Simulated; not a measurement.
# H_S (−1) in a 54-atom cell of MgS (Fm-3m), part 2 of 2

Wanted: the geometry of H_S at charge −1 in MgS (Fm-3m), and the states that it brings. We take a cell of 54 host atoms with 1 S taken out and 1 H put in.

Plane-wave PAW DFT, PBEsol; relaxation and single points of a defect supercell at fixed charge in a uniform background.

So far: Set-up; Geometry, PBEsol.

## Step 3: Levels and charges at this geometry

Level of this step: plane-wave PAW DFT, PBEsol; single point of a charged defect supercell on the structure relaxed with PBEsol.

Defect states can disperse in a cell of this size, so the energy is taken again at a 2×2×2 shifted mesh, on the relaxed structure. This run also reports how far each state near the gap is spread.

The sampling is now a 2×2×2 shifted mesh.

The input, qm1.point/input.yaml:

```yaml
crystal:
  checkpoint: "../qm1.relax.run"
  host: checkpoint
total_charge: -1
basis:
  ecutwfc: 420
  xc_grid: 2
hamiltonian:
  xc: pbesol
kpoints:
  mp_grid: { grid: [2, 2, 2], shift: [0.5, 0.5, 0.5] }
scf:
  occupations: { method: fermi_dirac, width: 0.01 }
  max_iter: 100
output:
  forces: true
  eigenvalues: true
  charged_corrections:
    epsilon: 5.53
    static_epsilon: 14.81
    defect_position: [0.5, 0.5, 0.5]
  eigenstates: { localisation: true }
  populations: true
  band_densities: [{ bands: [v1, v1] }, { bands: [c1, c1] }]
  write_density: true
  write_potential: true
  volumetric_format: npy
checkpoint:
  read: "../qm1.relax.run"
  write: "../qm1.point.run"
  compress: false
  write_wavefunctions: false
  write_every: 100000
```

Command:

```sh
dft run input.yaml --threads 4 --pin off --max-ram 7536MiB --backend cpu --events-out ev --progress --plain --runs-dir out
```

Numbers of over 12 decimals in the logs are rounded to 6 here.

The program printed:

```text
[...]
crystal.checkpoint: the structure is that of <dir>, a `relax` run, at its step 12: its result, under pbesol at a charge of -1 e; 54 atoms read, 0 with a starting moment; crystal.structure_sha256 for this input is
[...]
Crystal: 54 atoms, lattice volume = 939.229 Å³
Basis set: ecut = 420 eV, 18197 PW (Γ), exchange–correlation on 150×150×150 points (8 copies of the dense FFT grid, shifted against one another)
Bands: 268, of which v1, the nominal top of the filled ones, is band 214 counted from 1 (213 counted from 0)
Symmetry: 1 space group operations
[...]
k-points: 4 of 8 (time reversal used)
[...]
SCF iter   6: F=-74714.883489 eV  HF=-74714.883489 eV  |F-HF|=1.88e-8  |Δ(HF+E_count)|=   3.43e-7  Δρ=2.91e-6  dr2=8.15e-8  ethr=2.34e-11  ⟨swp⟩=19.5  Hψ=9341  notcnv=0
SCF 1 converged in 6 iterations: F = -74714.883489 eV  dr2 = 8.15e-8
  Residual-converged pass: ⟨swp⟩=1.0  Hψ=1088  notcnv=0  max |occ|·‖R‖ = 6.9e-9 eV (tolerance 1.0e-8 eV)  dr2=8.15e-8  dr2_onsite=3.13e-9  max |Δocc| = 6.1e-26
[...]
SCF converged after 6 iterations
Free energy (F): -74714.883489 eV
[...]
Internal energy: -74714.883489 eV  (E = F + TS)
E sigma→0 (E₀):  -74714.883489 eV
Fermi energy:    9.012788 eV
[...]
--- Forces (eV/Å), atoms counted from 1 ---
  atom   1  Mg     0.00460568     0.00079192     0.00601848
  atom   2  S      0.00979304     0.01166502     0.00938499
  [... 13 atoms left out ...]
  atom  16  S      0.00274544     0.03008868     0.03384296
  [... 11 atoms left out ...]
  atom  28  H     -0.08807201    -0.06995236    -0.09576131
  atom  29  Mg    -0.06123899    -0.05541903     0.02980433
  [... 2 atoms left out ...]
  atom  32  S      0.03443656     0.03027711     0.00362437
  atom  33  Mg    -0.05055672     0.03128292    -0.05348914
  [... 1 atom left out ...]
  atom  35  Mg     0.06617132    -0.00965076    -0.00031142
  [... 8 atoms left out ...]
  atom  44  S      0.03089821     0.03295023     0.00338906
  atom  45  Mg     0.02988976    -0.05122558    -0.05956506
  [... 1 atom left out ...]
  atom  47  Mg    -0.00574673     0.05076485    -0.00267244
  [... 3 atoms left out ...]
  atom  51  Mg    -0.00197097    -0.00708731     0.07219842
  [... 3 atoms left out ...]
  max |Σ_I F_I| component: 1.52e-5 eV/Å
--- Charged-cell corrections in eV (Makov–Payne, q = -1.000 e, ε = 5.530 of the electrons, 14.810 with the ions) ---
[...]
E_corr1          = +0.383983  (monopole, q²α_M/2εL)
  F Makov-Payne    = n/a  (the rows are of the electrons' constant alone; dft place-levels tells what screens the charge)
[...]
--- Band table (eV) ---
[...]
[... further k-points left out ...]
--- Löwdin populations: 54 sites ---
  site symbol       q [e]
     0     Mg      8.5747
     1      S      7.2889
  [... 13 atoms left out ...]
    15      S      7.2777
  [... 11 atoms left out ...]
    27      H      1.6659
    28     Mg      8.8052
  [... 2 atoms left out ...]
    31      S      7.2777
    32     Mg      8.8052
  [... 1 atom left out ...]
    34     Mg      8.5755
  [... 8 atoms left out ...]
    43      S      7.2777
    44     Mg      8.8060
  [... 1 atom left out ...]
    46     Mg      8.5760
  [... 3 atoms left out ...]
    50     Mg      8.5757
  [... 3 atoms left out ...]
  spilling = 0.010956 (of n_electrons = 428.000000)
--- Band densities, each state counted as filled ---
  window                                       electrons  max residual (eV)  cut levels
  bands: [v1, v1]                               2.000000             1.2e-9           0
  bands: [c1, c1]                               2.000000             1.2e-4           0
```

Run time: 74 s. Hardware: 4 threads of Arm Neoverse V2, shared host; peak memory 4.3 GiB; 4.4 min of CPU time.

Under PBEsol at a 2×2×2 shifted mesh the largest force component on this structure is 0.10 eV/Å.

From eigenstates.tsv, first k-point; energies on the run's zero. The participation number counts the atoms that a state is spread over, of 54; bands count from 0.

```
spin  band  energy (eV)  occupation  participation  largest share on  share
both   208        5.842        2.00           28.0               H28   0.09
both   209        5.944        2.00           27.0               S42   0.07
both   210        5.944        2.00           26.9               S50   0.08
both   211        6.192        2.00           27.7               S14   0.06
both   212        6.192        2.00           27.7                S6   0.06
both   213        8.454        2.00           11.3               H28   0.14
both   214        9.847        0.00           35.8              Mg53   0.08
both   215        9.885        0.00           38.6               Mg3   0.05
both   216        9.886        0.00           38.7               Mg7   0.05
both   217       10.175        0.00           38.8              Mg27   0.08
both   218       10.196        0.00           42.5              Mg47   0.06
```

Under PBEsol at the first k-point of a 2×2×2 shifted mesh, the highest filled state is spread over 11 of 54 atoms, and the lowest empty one, 1.39 eV above it, is spread over 36 of 54 atoms.

Löwdin populations of the atoms near the centre, and their excess over far atoms of the same element, which can also hold differences between inequivalent host sites (the log counts sites from 0):

```csv
atom,distance from the centre (Å),electrons,excess
H28,1.37,1.666,-
Mg33,2.41,8.805,0.237
Mg45,2.41,8.806,0.238
Mg29,2.42,8.805,0.237
Mg51,2.43,8.576,0.007
Mg35,2.44,8.576,0.007
Mg47,2.44,8.576,0.008
S32,3.60,7.278,-0.014
```

Smooth density of the highest filled band in the ac plane at fractional y = 0.500, through the centre, with atoms of S within 0.45 Å of it.

Values in Å⁻³, 13 rows by 16 columns, each cell a mean:
```
0.004 0.006 0.002 0.000 0.000 0.000 0.002 0.006 0.004 0.003 0.001 0.000 0.000 0.000 0.001 0.002
0.001 0.006 0.005 0.002 0.001 0.000 0.001 0.006 0.007 0.002 0.000 0.000 0.000 0.000 0.000 0.000
0.000 0.001 0.003 0.006 0.003 0.000 0.002 0.008 0.007 0.002 0.000 0.000 0.000 0.000 0.000 0.000
0.000 0.001 0.001 0.001 0.002 0.002 0.001 0.002 0.004 0.002 0.000 0.000 0.000 0.000 0.000 0.000
0.001 0.001 0.002 0.001 0.010 0.018 0.010 0.003 0.018 0.019 0.005 0.000 0.000 0.000 0.000 0.001
0.008 0.007 0.012 0.006 0.014 0.044 0.043 0.015 0.017 0.050 0.020 0.003 0.004 0.003 0.003 0.003
0.010 0.027 0.011 0.020 0.006 0.042 0.076 0.058 0.021 0.009 0.009 0.003 0.008 0.005 0.009 0.005
0.003 0.007 0.005 0.008 0.004 0.014 0.055 0.081 0.062 0.027 0.007 0.002 0.002 0.003 0.003 0.003
0.001 0.001 0.001 0.001 0.002 0.001 0.010 0.033 0.049 0.039 0.017 0.003 0.001 0.000 0.000 0.001
0.000 0.000 0.000 0.001 0.001 0.002 0.005 0.009 0.007 0.010 0.008 0.002 0.004 0.003 0.000 0.000
0.000 0.000 0.000 0.001 0.000 0.000 0.002 0.012 0.018 0.007 0.001 0.001 0.005 0.003 0.002 0.001
0.001 0.000 0.000 0.001 0.000 0.001 0.005 0.020 0.019 0.005 0.002 0.001 0.001 0.003 0.009 0.004
0.003 0.002 0.000 0.000 0.000 0.001 0.003 0.008 0.014 0.005 0.001 0.000 0.000 0.000 0.003 0.004
```
Columns run along a (11.0 Å), rows up along c (11.0 Å). Atoms in or near the plane, at fractional coordinates: S at (0.16, 0.17), S at (0.16, 0.50), S at (0.17, 0.83), S at (0.50, 0.16), S at (0.50, 0.84), S at (0.83, 0.17), S at (0.84, 0.50), S at (0.83, 0.83).

Smooth density of the lowest empty band in the ac plane at fractional y = 0.500, through the centre, with atoms of S within 0.45 Å of it.

Ten steps, logarithmic in the rise over the least value, from '0' (0.33 × 1e-3 Å⁻³) to '9' (7.25 × 1e-3 Å⁻³), each cell a mean:
```
7654444556666554455666652146777
7665554456666655555555666446777
6666666434455666654433578766666
5444567631234676664332257767544
2224678864444589886445446777631
3333578875665567886566665567754
5443345435676644565566765424665
6543232225677655556666666422456
6541023456777766677666665433456
6554554467888765688765566544455
5566798547899875578765578765555
4567689835899987656665479856654
4457779953789998866665458866654
5555667764689999987766655666665
6555432345678999998777765335666
6655422245666778888776665334566
6554322345555445677765555313566
5445542344434665446641367632455
4346776323314799864432478875455
3257777632223678985223478767644
3347877753344576676113356656654
4445676655555567764223333346654
5443333345555545565555432246665
6544333456666543456666542356776
```
Columns run along a (11.0 Å), rows up along c (11.0 Å). Atoms in or near the plane, at fractional coordinates: S at (0.16, 0.17), S at (0.16, 0.50), S at (0.17, 0.83), S at (0.50, 0.16), S at (0.50, 0.84), S at (0.83, 0.17), S at (0.84, 0.50), S at (0.83, 0.83).

Electrostatic potential energy in the ac plane at fractional y = 0.500, through the centre, with atoms of S within 0.45 Å of it. With pseudopotentials it is smooth inside the atoms' cores, unlike the true potential.

Ten even steps from '_' (-30 eV) to '@' (11 eV), each cell a mean:
```
@@@@@@@@@@@@@@@@@@@@@@@@@@@@@@@@@@@@@@@@@@@@@@@@@@@@@@@@@@@@@@
@@@@%%####%%@@@@@@@@@@@@%%**++**%%@@@@@@@@@@@@##****%%@@@@@@@@
@@@@##::__::++%%@@@@@@@@%%::____::##@@@@@@@@%%++..__::**@@@@@@
@@@@##::__..__==%%@@@@@@%%==__::..::##@@@@@@@@++__......**@@@@
@@@@@@**....__..##@@@@@@@@%%--______**@@@@@@@@%%==______--%%@@
@@@@@@@@##--..--##@@@@@@@@@@%%**====##@@@@@@@@@@%%**--::++%%@@
@@@@@@@@@@%%%%%%%%@@@@@@@@@@@@@@@@%%@@@@@@@@@@@@@@@@%%%%%%@@@@
@@@@@@@@@@@@@@@@@@@@@@@@@@@@@@@@@@@@@@@@@@@@@@@@@@@@@@@@@@@@@@
@@@@@@@@@@@@@@@@@@@@@@@@@@@@@@@@@@@@@@@@@@@@@@@@@@@@@@@@@@@@@@
@@@@%%####%%@@@@@@@@@@@@@@@@@@@@@@%%%%@@@@@@@@%%####%%@@@@@@@@
@@%%++..__::**@@@@@@@@@@@@@@@@@@@@%%%%@@@@@@@@**..__..++%%@@@@
@@@@**__......**@@@@@@@@@@@@@@@@@@@@@@@@@@@@@@**..__..__++@@@@
@@@@%%==__..__--%%@@@@@@@@@@@@@@@@@@@@@@@@@@@@%%++....__::##@@
@@@@@@%%**--::==%%@@@@@@@@@@@@@@@@@@@@@@@@@@@@@@@@##--::==##@@
@@@@@@@@@@%%%%%%@@@@@@@@@@@@@@@@@@@@@@@@@@@@@@@@@@@@@@%%%%@@@@
@@@@@@@@@@@@@@@@@@@@@@@@@@@@@@@@@@@@@@@@@@@@@@@@@@@@@@@@@@@@@@
@@@@@@@@@@@@@@@@@@@@@@@@@@@@@@@@@@@@@@@@@@@@@@@@@@@@@@@@@@@@@@
@@@@%%####%%@@@@@@@@@@@@%%####%%@@@@@@@@@@@@%%##++**%%@@@@@@@@
@@@@**..__::++%%@@@@@@@@##--..::++%%@@@@@@@@%%--____::**@@@@@@
@@@@##..__..__++@@@@@@@@%%::__..__==%%@@@@@@@@++__......##@@@@
@@@@%%++__..__::##@@@@@@@@**....____**@@@@@@@@%%==______==%%@@
@@@@@@@@**--::==##@@@@@@@@@@##--..::**@@@@@@@@@@%%**----**%%@@
@@@@@@@@@@%%%%%%@@@@@@@@@@@@@@@@%%##%%@@@@@@@@@@@@@@@@%%%%@@@@
@@@@@@@@@@@@@@@@@@@@@@@@@@@@@@@@@@@@@@@@@@@@@@@@@@@@@@@@@@@@@@
```
Columns run along a (11.0 Å; values clipped at the 3rd and 97th percentile), rows up along c (11.0 Å). Atoms in or near the plane, at fractional coordinates: S at (0.16, 0.17), S at (0.16, 0.50), S at (0.17, 0.83), S at (0.50, 0.16), S at (0.50, 0.84), S at (0.83, 0.17), S at (0.84, 0.50), S at (0.83, 0.83).

From the caveats of place-levels on the PBEsol run of this state at a 2×2×2 shifted mesh, each cut to its opening words:

- charge −1: its alignment with the host at atomic sites is doubtful: the cell is too small to show whether the defect's potential has decayed: take a larger one

## Step 4: Outcome

```
charge                                                                 : −1
total moment                                                           : none, the run has no spin polarisation
energy gained in the first finished relaxation of this state as set up : 1.55 eV, from the randomly displaced start
largest displacement from the ideal sites                              : 1.36 Å
neighbours of H28                                                      : Mg 1.93, Mg 1.93, Mg 1.94, S 2.74, S 2.74, S 2.74 Å
move of H28 off its site                                               : 1.36 Å
highest filled state at the first k-point                              : spread over 11 of 54 atoms
lowest empty state at the first k-point                                : 1.39 eV above it, spread over 36 of 54 atoms
```

At charge −1 the cell relaxes by 1.55 eV from its start (a figure that depends in part on that start) in its first finished relaxation; after the last one (PBEsol) atoms stand up to 1.36 Å from the ideal sites; at the first k-point the highest filled state is spread over 11 of 54 atoms and the lowest empty one lies 1.39 eV above it. place-levels (PBEsol) holds charge −1 at 0 μB, and puts (0/−1) at 2.95 eV (no change of the lowest state) above the valence top, with a gap of 2.73 eV. The energy fell by 1.551 eV from the randomly displaced start; against the sites as typed, H28 ends farthest off, by 1.36 Å, once the mean shift is taken out. H28 ends 1.37 Å from where it was put, so the defect's name tells the start alone. Against a neutral run at the same places, place-levels reads the difference in charge as narrow (0.93 Å where it is widest against the cell, wide from 1.55 Å); the carrier so read can be that of either run. Limits: PBEsol makes the gap too small and tends to spread out bound carriers.

[Logs are printed without paths, hosts, clocks, repeated set-up lines and the standing remarks that a program may print on its own settings, such as how far it seeks lower states.]

[Hosts, paths, dates, database ids (printed as entryN), source tags and the programs' standing remarks are cut or masked in the printed files.]

[A defect's name tells the site on which it was built; relaxed atoms can leave that site.]

[For some hosts the program warned that the k-mesh of the response run may be too coarse for force constants and the static dielectric constant; such warnings are not shown here.]
